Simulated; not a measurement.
## LiF (Fm-3m): Cu_Li, q = 0

How does the lattice of LiF (Fm-3m) respond to Cu_Li at charge 0, and which states lie at the filling edge? The model is a cell of 54 host atoms with 1 Li taken out and 1 Cu put in.

Method: plane-wave PAW DFT, PBEsol; relaxation and single points of a defect supercell.

## Step 1: Starting point

The cell holds 54 atoms: 26 Li, 27 F and 1 Cu. Cell: a = 8.499 Å, b = 8.499 Å, c = 8.499 Å, α = 60.0°, β = 60.0°, γ = 60.0°. It derives from LiF (space group Fm-3m). Nearest the centre at fractional (0.667, 0.667, 0.333): Cu51 at 0.00 Å, F28 at 2.00 Å, F34 at 2.00 Å, F32 at 2.00 Å, F44 at 2.00 Å, F46 at 2.00 Å, F50 at 2.00 Å, Li13 at 2.83 Å.

The host's dielectric constants go in as inputs: 2.09 for the electrons alone, 9.46 with the ions, from a response run on this crystal (DFPT, PBEsol) at that run's own cell.

The cell's shortest repeat is 8.5 Å.

## Step 2: Relaxing the atoms, PBEsol

Each atom starts 0.05 Å or so off its site in a random direction: a symmetric start keeps its symmetry, and would miss off-centre moves and Jahn–Teller distortions. Forces are taken at one point at (¼, ¼, ¼).

Input file q0.relax/input.yaml:

```yaml
crystal:
  lattice:
    - [0.0, 6.00988155, 6.00988155]
    - [6.00988155, 0.0, 6.00988155]
    - [6.00988155, 6.00988155, 0.0]
  atoms:
    - { symbol: Li, position: [0.0, 0.0, 0.0] }
    - { symbol: F, position: [0.16666667, 0.16666667, 0.16666667] }
    - { symbol: Li, position: [0.0, 0.0, 0.33333333] }
    - { symbol: F, position: [0.16666667, 0.16666667, 0.5] }
    - { symbol: Li, position: [0.0, 0.0, 0.66666667] }
    - { symbol: F, position: [0.16666667, 0.16666667, 0.83333333] }
    - { symbol: Li, position: [0.0, 0.33333333, 0.0] }
    - { symbol: F, position: [0.16666667, 0.5, 0.16666667] }
    - { symbol: Li, position: [0.0, 0.33333333, 0.33333333] }
    - { symbol: F, position: [0.16666667, 0.5, 0.5] }
    - { symbol: Li, position: [0.0, 0.33333333, 0.66666667] }
    - { symbol: F, position: [0.16666667, 0.5, 0.83333333] }
    - { symbol: Li, position: [0.0, 0.66666667, 0.0] }
    - { symbol: F, position: [0.16666667, 0.83333333, 0.16666667] }
    - { symbol: Li, position: [0.0, 0.66666667, 0.33333333] }
    - { symbol: F, position: [0.16666667, 0.83333333, 0.5] }
    - { symbol: Li, position: [0.0, 0.66666667, 0.66666667] }
    - { symbol: F, position: [0.16666667, 0.83333333, 0.83333333] }
    - { symbol: Li, position: [0.33333333, 0.0, 0.0] }
    - { symbol: F, position: [0.5, 0.16666667, 0.16666667] }
    - { symbol: Li, position: [0.33333333, 0.0, 0.33333333] }
    - { symbol: F, position: [0.5, 0.16666667, 0.5] }
    - { symbol: Li, position: [0.33333333, 0.0, 0.66666667] }
    - { symbol: F, position: [0.5, 0.16666667, 0.83333333] }
    - { symbol: Li, position: [0.33333333, 0.33333333, 0.0] }
    - { symbol: F, position: [0.5, 0.5, 0.16666667] }
    - { symbol: Li, position: [0.33333333, 0.33333333, 0.33333333] }
    - { symbol: F, position: [0.5, 0.5, 0.5] }
    - { symbol: Li, position: [0.33333333, 0.33333333, 0.66666667] }
    - { symbol: F, position: [0.5, 0.5, 0.83333333] }
    - { symbol: Li, position: [0.33333333, 0.66666667, 0.0] }
    - { symbol: F, position: [0.5, 0.83333333, 0.16666667] }
    - { symbol: Li, position: [0.33333333, 0.66666667, 0.33333333] }
    - { symbol: F, position: [0.5, 0.83333333, 0.5] }
    - { symbol: Li, position: [0.33333333, 0.66666667, 0.66666667] }
    - { symbol: F, position: [0.5, 0.83333333, 0.83333333] }
    - { symbol: Li, position: [0.66666667, 0.0, 0.0] }
    - { symbol: F, position: [0.83333333, 0.16666667, 0.16666667] }
    - { symbol: Li, position: [0.66666667, 0.0, 0.33333333] }
    - { symbol: F, position: [0.83333333, 0.16666667, 0.5] }
    - { symbol: Li, position: [0.66666667, 0.0, 0.66666667] }
    - { symbol: F, position: [0.83333333, 0.16666667, 0.83333333] }
    - { symbol: Li, position: [0.66666667, 0.33333333, 0.0] }
    - { symbol: F, position: [0.83333333, 0.5, 0.16666667] }
    - { symbol: Li, position: [0.66666667, 0.33333333, 0.33333333] }
    - { symbol: F, position: [0.83333333, 0.5, 0.5] }
    - { symbol: Li, position: [0.66666667, 0.33333333, 0.66666667] }
    - { symbol: F, position: [0.83333333, 0.5, 0.83333333] }
    - { symbol: Li, position: [0.66666667, 0.66666667, 0.0] }
    - { symbol: F, position: [0.83333333, 0.83333333, 0.16666667] }
    - { symbol: Cu, position: [0.66666667, 0.66666667, 0.33333333] }
    - { symbol: F, position: [0.83333333, 0.83333333, 0.5] }
    - { symbol: Li, position: [0.66666667, 0.66666667, 0.66666667] }
    - { symbol: F, position: [0.83333333, 0.83333333, 0.83333333] }
  host:
    repeats: [3, 3, 3]
    atoms:
      - { symbol: Li, position: [0.0, 0.0, 0.0] }
      - { symbol: F, position: [0.5, 0.5, 0.5] }
basis:
  ecutwfc: 420
  xc_grid: 2
hamiltonian:
  xc: pbesol
  pseudopotentials: { kind: paw, paw: { folder: soft_1 }, xc_functional: pbe }
kpoints:
  mp_grid: { grid: [1, 1, 1], shift: [0.25, 0.25, 0.25] }
scf:
  occupations: { method: fixed }
  max_iter: 100
output:
  forces: true
  charged_corrections:
    epsilon: 2.09
    static_epsilon: 9.46
    defect_position: [0.666667, 0.666667, 0.333333]
relax:
  f_tol: 0.02
  max_steps: 80
  random_displacement: { amplitude: 0.05, seed: 3970 }
checkpoint:
  write: "../q0.relax.run"
  compress: false
  write_wavefunctions: true
  write_every: 100000
```

Command:

```
$ dft run input.yaml --threads 4 --pin off --max-ram 7536MiB --backend cpu --events-out ev --progress --plain --runs-dir out
```

Numbers of over 12 decimals in the logs are rounded to 6 here.

What it wrote:

```text
[... repeated set-up lines and file paths are left out, and long positions are rounded to six places ...]
Engine: dft, aarch64-unknown-linux-gnu
Pseudopotentials: kind: paw
Pseudopotential: Li, paw, valence charge 3, recommended cutoff 420 eV (normal), soft_1/Li.paw
Pseudopotential: F, paw, valence charge 7, recommended cutoff 420 eV (normal), soft_1/F.paw
Pseudopotential: Cu, paw, valence charge 19, recommended cutoff 420 eV (normal), soft_1/Cu.paw
Functional definition: PBEsol
  exchange = pbesol_x
  correlation = pbesol_c
Crystal: 54 atoms, lattice volume = 434.138 Å³
Basis set: ecut = 420 eV, 8441 PW (Γ), exchange–correlation on 120×120×120 points (8 copies of the dense FFT grid, shifted against one another)
Bands: 197, of which v1, the nominal top of the filled ones, is band 143 counted from 1 (142 counted from 0)
Symmetry: 1 space group operations
k-points: 1
Non-local potential: Li, projectors of the file, l = 0: 3, l = 1: 2, l = 2: 1
Non-local potential: F, projectors of the file, l = 0: 2, l = 1: 2, l = 2: 1
Non-local potential: Cu, projectors of the file, l = 0: 3, l = 1: 2, l = 2: 3, l = 3: 1
PAW form: soft (Blöchl's): semilocal exchange-correlation on the pseudo side does not see the compensation charge
PAW frozen core: F, regenerated for the run's functional, and the local potential with it (the file was generated under x = pbe(κ = 0.804, μ = 0.219515), c = pbe(β = 0.066725))
PAW frozen core: Cu, regenerated for the run's functional, and the local potential with it (the file was generated under x = pbe(κ = 0.804, μ = 0.219515), c = pbe(β = 0.066725))
PAW one-centre angular grid: Li, 110 points (default); XC on 64 Gauss nodes
PAW one-centre angular grid: F, 110 points (default); XC on 64 Gauss nodes
PAW one-centre angular grid: Cu, 590 points (default); XC on 64 Gauss nodes
Initial density: superposition of atomic densities (chi_scale 0.1, normalization cell, long waves kept (reshape's long-wave potential 0.83 eV rms))
Initial wavefunctions: pseudopotential atomic-orbital guess
Functional: x = pbesol(κ = 0.804, μ = 0.123457), c = pbesol(β = 0.046)
SCF iter   1: F=—  HF=-33582.523720 eV  |F-HF|=—  |Δ(HF+E_count)|=         —  Δρ=1.61e-1  dr2=7.98e1  ethr=3.10e-3  ⟨swp⟩=5.0  Hψ=676  notcnv=0  defer=50
preconditioner: auto → Resta (q_TF=auto, 2.545 Å⁻¹)  ε∞=2.8  [insulator: Δε(μ)=3.541 eV  Ē_g=19.810 eV  n_scr=112 (ndim 8)  ℏωp=26.8 eV  f_vac=0.000  ε∞_Penn≈2.8]
SCF iter   2: F=—  HF=-33558.917601 eV  |F-HF|=—  |Δ(HF+E_count)|=    2.36e1  Δρ=3.99e-2  dr2=5.75e0  ethr=3.10e-3  ⟨swp⟩=4.0  Hψ=512  notcnv=0  defer=50
SCF iter   3: F=—  HF=-33556.417860 eV  |F-HF|=—  |Δ(HF+E_count)|=    2.50e0  Δρ=2.58e-2  dr2=3.01e0  ethr=2.01e-3  ⟨swp⟩=3.0  Hψ=358  notcnv=0  defer=49
SCF iter   4: F=—  HF=-33556.405920 eV  |F-HF|=—  |Δ(HF+E_count)|=   1.19e-2  Δρ=2.08e-2  dr2=7.86e-1  ethr=1.05e-3  ⟨swp⟩=3.0  Hψ=352  notcnv=0  defer=52
SCF iter   5: F=—  HF=-33556.975683 eV  |F-HF|=—  |Δ(HF+E_count)|=   5.70e-1  Δρ=1.66e-2  dr2=7.36e-1  ethr=2.75e-4  ⟨swp⟩=3.0  Hψ=355  notcnv=0  defer=52
SCF iter   6: F=—  HF=-33556.785915 eV  |F-HF|=—  |Δ(HF+E_count)|=   1.90e-1  Δρ=1.49e-2  dr2=5.25e-1  ethr=2.57e-4  ⟨swp⟩=2.0  Hψ=349  notcnv=0  defer=52
SCF iter   7: F=—  HF=-33556.681015 eV  |F-HF|=—  |Δ(HF+E_count)|=   1.05e-1  Δρ=2.42e-3  dr2=1.38e-2  ethr=1.83e-4  ⟨swp⟩=3.0  Hψ=299  notcnv=0  defer=52
SCF iter   8: F=—  HF=-33556.680957 eV  |F-HF|=—  |Δ(HF+E_count)|=   5.77e-5  Δρ=5.26e-4  dr2=6.53e-4  ethr=4.81e-6  ⟨swp⟩=2.0  Hψ=350  notcnv=0  defer=52
SCF iter   9: F=—  HF=-33556.681200 eV  |F-HF|=—  |Δ(HF+E_count)|=   2.42e-4  Δρ=1.76e-4  dr2=7.64e-5  ethr=2.28e-7  ⟨swp⟩=2.0  Hψ=295  notcnv=0  defer=46
SCF iter  10: F=-33556.681188 eV  HF=-33556.681189 eV  |F-HF|=1.24e-6  |Δ(HF+E_count)|=   1.06e-5  Δρ=2.97e-5  dr2=2.90e-6  ethr=3.50e-9  ⟨swp⟩=2.0  Hψ=501  notcnv=0
SCF 1 converged in 10 iterations: F = -33556.681188 eV  dr2 = 2.90e-6
  greatest PAW one-centre occupation: 1.001 electrons in one spin orbital (limit 2), on the Cu atom at site 50 (counted from 0), in its partial waves of l = 0
relax step   1: F+E_penalty+E_count = -33556.68118772 eV  Δ(F+E_penalty+E_count) = +0.000e0 eV  max|allowed force component| = 2.021e0 eV/Å  Δτ_max = 0.0000 Å  (10 SCF iters, dr2 threshold 1.00e-5 eV, accepted)
[... the SCF cycles and remarks between the steps are left out from here to the last step ...]
relax step   2: F+E_penalty+E_count = -33557.23036259 eV  Δ(F+E_penalty+E_count) = -5.492e-1 eV  max|allowed force component| = 1.035e0 eV/Å  Δτ_max = 0.0719 Å  (6 SCF iters, dr2 threshold 1.00e-4 eV, accepted)
relax step   3: F+E_penalty+E_count = -33557.52589461 eV  Δ(F+E_penalty+E_count) = -2.955e-1 eV  max|allowed force component| = 1.850e-2 eV/Å  Δτ_max = 0.0862 Å  (7 SCF iters, dr2 threshold 6.70e-5 eV, accepted)
iter 1 solved again at ethr=1.04e-9 eV; its pass at ethr=3.10e-3 eV (dr2=2.98e-6 eV) is discarded
SCF iter   1: F=—  HF=-33557.526282 eV  |F-HF|=—  |Δ(HF+E_count)|=         —  Δρ=3.42e-5  dr2=2.97e-6  ethr=1.04e-9  ⟨swp⟩=1.0  Hψ=473  notcnv=0  defer=45
SCF iter   2: F=—  HF=-33557.525896 eV  |F-HF|=—  |Δ(HF+E_count)|=   3.86e-4  Δρ=1.13e-5  dr2=4.51e-7  ethr=1.04e-9  ⟨swp⟩=2.0  Hψ=295  notcnv=0  defer=45
SCF iter   3: F=—  HF=-33557.525896 eV  |F-HF|=—  |Δ(HF+E_count)|=   3.39e-8  Δρ=6.58e-6  dr2=1.73e-7  ethr=3.50e-11  ⟨swp⟩=4.0  Hψ=492  notcnv=0
SCF iter   4: F=—  HF=-33557.525896 eV  |F-HF|=—  |Δ(HF+E_count)|=   5.82e-8  Δρ=5.57e-6  dr2=1.04e-7  ethr=3.50e-11  ⟨swp⟩=4.0  Hψ=492  notcnv=0
SCF iter   5: F=-33557.525896 eV  HF=-33557.525896 eV  |F-HF|=1.40e-9  |Δ(HF+E_count)|=   2.81e-9  Δρ=8.99e-7  dr2=3.97e-9  ethr=3.50e-11  ⟨swp⟩=3.0  Hψ=487  notcnv=0
SCF 4 converged in 5 iterations: F = -33557.525896 eV  dr2 = 3.97e-9
relax step   4: F+E_penalty+E_count = -33557.52589628 eV  Δ(F+E_penalty+E_count) = -1.666e-6 eV  max|allowed force component| = 1.811e-2 eV/Å  Δτ_max = 0.0000 Å  (5 SCF iters, accepted)
NSCF: frozen V_eff on 1 k-points
the band table was solved once a step of the walk had ended and its energy, with any forces and stress, was formed, with the checks that follow a solve (936 applications of the Hamiltonian). They found nothing against the state; [...]
SCF converged after 5 iterations
Free energy (F): -33557.525896 eV
Harris-Foulkes:  -33557.525896 eV  (|F-HF|=1.40e-9)
Internal energy: -33557.525896 eV  (E = F + TS)
E sigma→0 (E₀):  -33557.525896 eV
Fermi energy:    6.520071 eV
--- Per-component energies (eV) ---
  E_band       = -3486.300213
  E_kinetic    = 6069.754750
  E_local      = -23865.633357  (includes V_loc(G=0)·N_el)
  E_nonlocal   = 2782.503658
  E_hartree    = 8883.113344
  E_xc         = -2374.371482
  E_vxc        = -3067.658083  (∫ρ·V_xc dr)
  E_paw        = -7740.368537  (= ΣΔE_a)
  E_vpaw       = -3171.521186  (= ΣTr[D̂ρ^β])
  E_aug_tail   = 0.025937  (compensation charges beyond the density's cutoff)
  E_ewald      = -17313.902364
  E_core_change = 1.352155  (= ΣΔE_core)
  E_smearing   = -0.000000  (= −TS)
  E_closure    = 0.000000  (closes the sum)
  Σ components = -33557.525896   (vs F -33557.525896, Δ=0.00e0)
--- Forces (eV/Å), atoms counted from 1 ---
  atom   1  Li    -0.00112996     0.00124853     0.00575915
  atom   2  F      0.00190135    -0.00429509    -0.00337475
  [... 25 atoms left out ...]
  atom  28  F      0.00208565    -0.01017030    -0.01748387
  [... 3 atoms left out ...]
  atom  32  F     -0.00337832    -0.00960276     0.00103383
  [... 1 atom left out ...]
  atom  34  F      0.01312408     0.00154006     0.00796491
  atom  35  Li    -0.00613576     0.00132892     0.00046482
  [... 8 atoms left out ...]
  atom  44  F     -0.01139144    -0.01513300    -0.00109923
  [... 1 atom left out ...]
  atom  46  F      0.00964871     0.01811177     0.01058366
  atom  47  Li     0.00048190     0.00315383    -0.00032033
  [... 2 atoms left out ...]
  atom  50  F      0.00943122    -0.00074317     0.01330868
  atom  51  Cu    -0.00456691     0.00896517    -0.00894336
  [... 1 atom left out ...]
  atom  53  Li    -0.00454879    -0.00743546     0.00116024
  [... 1 atom left out ...]
  max |Σ_I F_I| component: 8.85e-6 eV/Å
--- Band table (eV) ---
  k-point 0: bands = ["-103.4627", "-61.0856", "-61.0834", "-61.0832", [... 189 left out ...] "18.8171", "18.8196", "18.9588", "19.3674"]
--- Relaxed structure (4 steps of the walk, 4 accepted, 0 SCFs on fresh bases) ---
  F+E_penalty+E_count = -33557.52589628 eV   max|allowed force component| = 1.811e-2 eV/Å
  atoms:
    - { symbol: Li, position: [0.001808, 0.000918, -0.002025] }
    - { symbol: F, position: [0.166743, 0.165693, 0.166590] }
    [... 25 atoms left out ...]
    - { symbol: F, position: [0.489951, 0.488402, 0.509974] }
    [... 3 atoms left out ...]
    - { symbol: F, position: [0.489105, 0.842650, 0.155840] }
    [... 1 atom left out ...]
    - { symbol: F, position: [0.489684, 0.842734, 0.510604] }
    - { symbol: Li, position: [0.330911, 0.665881, 0.668975] }
    [... 8 atoms left out ...]
    - { symbol: F, position: [0.843686, 0.488178, 0.156463] }
    [... 1 atom left out ...]
    - { symbol: F, position: [0.843582, 0.488649, 0.510251] }
    - { symbol: Li, position: [0.666548, 0.330359, 0.668558] }
    [... 2 atoms left out ...]
    - { symbol: F, position: [0.844290, 0.842766, 0.156089] }
    - { symbol: Cu, position: [0.666389, 0.667114, 0.332246] }
    [... 1 atom left out ...]
    - { symbol: Li, position: [0.666766, 0.665639, 0.669083] }
    [... 1 atom left out ...]
```

The job ended after 20 s (4 threads of Arm Neoverse V1, shared host; peak memory 0.85 GiB; 72 s of CPU time).

The steps of the relaxation:

| step | energy less that of the first step (eV) | largest force component (eV/Å) |
| --- | --- | --- |
| 1 | 0.0000 | 2.0213 |
| 2 | -0.5492 | 1.0355 |
| 3 | -0.8447 | 0.0185 |
| 4 | -0.8447 | 0.0181 |

The atoms that moved most (Å, from the sites as typed, ahead of the random displacement, the mean shift of all atoms taken out):

| atom | dx | dy | dz | length |
| --- | --- | --- | --- | --- |
| F32 | -0.003 | -0.129 | -0.004 | 0.129 |
| F50 | 0.000 | 0.003 | 0.128 | 0.128 |
| F34 | 0.127 | 0.003 | 0.000 | 0.127 |
| F44 | -0.126 | 0.002 | -0.003 | 0.126 |
| F46 | 0.000 | 0.124 | -0.001 | 0.124 |
| F28 | -0.003 | 0.001 | -0.124 | 0.124 |
| Li37 | 0.001 | -0.019 | 0.018 | 0.026 |
| Li39 | 0.018 | 0.001 | 0.018 | 0.026 |

The largest force component ends at 0.0181 eV/Å, within the tolerance of 0.02 eV/Å. The energy fell by 0.84 eV, counted from the randomly displaced start.

Neighbours of Cu51 at the end:

| atom | distance (Å) |
| --- | --- |
| F50 | 2.125 |
| F32 | 2.126 |
| F34 | 2.127 |
| F44 | 2.132 |
| F28 | 2.134 |
| F46 | 2.135 |
| Li37 | 2.849 |
| Li21 | 2.850 |
| Li39 | 2.852 |
| Li13 | 2.853 |
| Li49 | 2.853 |
| Li33 | 2.855 |
| Li15 | 2.856 |
| Li35 | 2.857 |
| Li53 | 2.858 |
| Li9 | 2.859 |

[end of part 1 of 2]

[Logs are printed without paths, hosts, clocks, repeated set-up lines and the standing remarks that a program may print on its own settings, such as how far it seeks lower states.]

[Hosts, paths, dates, database ids (printed as entryN), source tags and the programs' standing remarks are cut or masked in the printed files.]

[A defect's name tells the site on which it was built; relaxed atoms can leave that site.]

[For some hosts the program warned that the k-mesh of the response run may be too coarse for force constants and the static dielectric constant; such warnings are not shown here.]
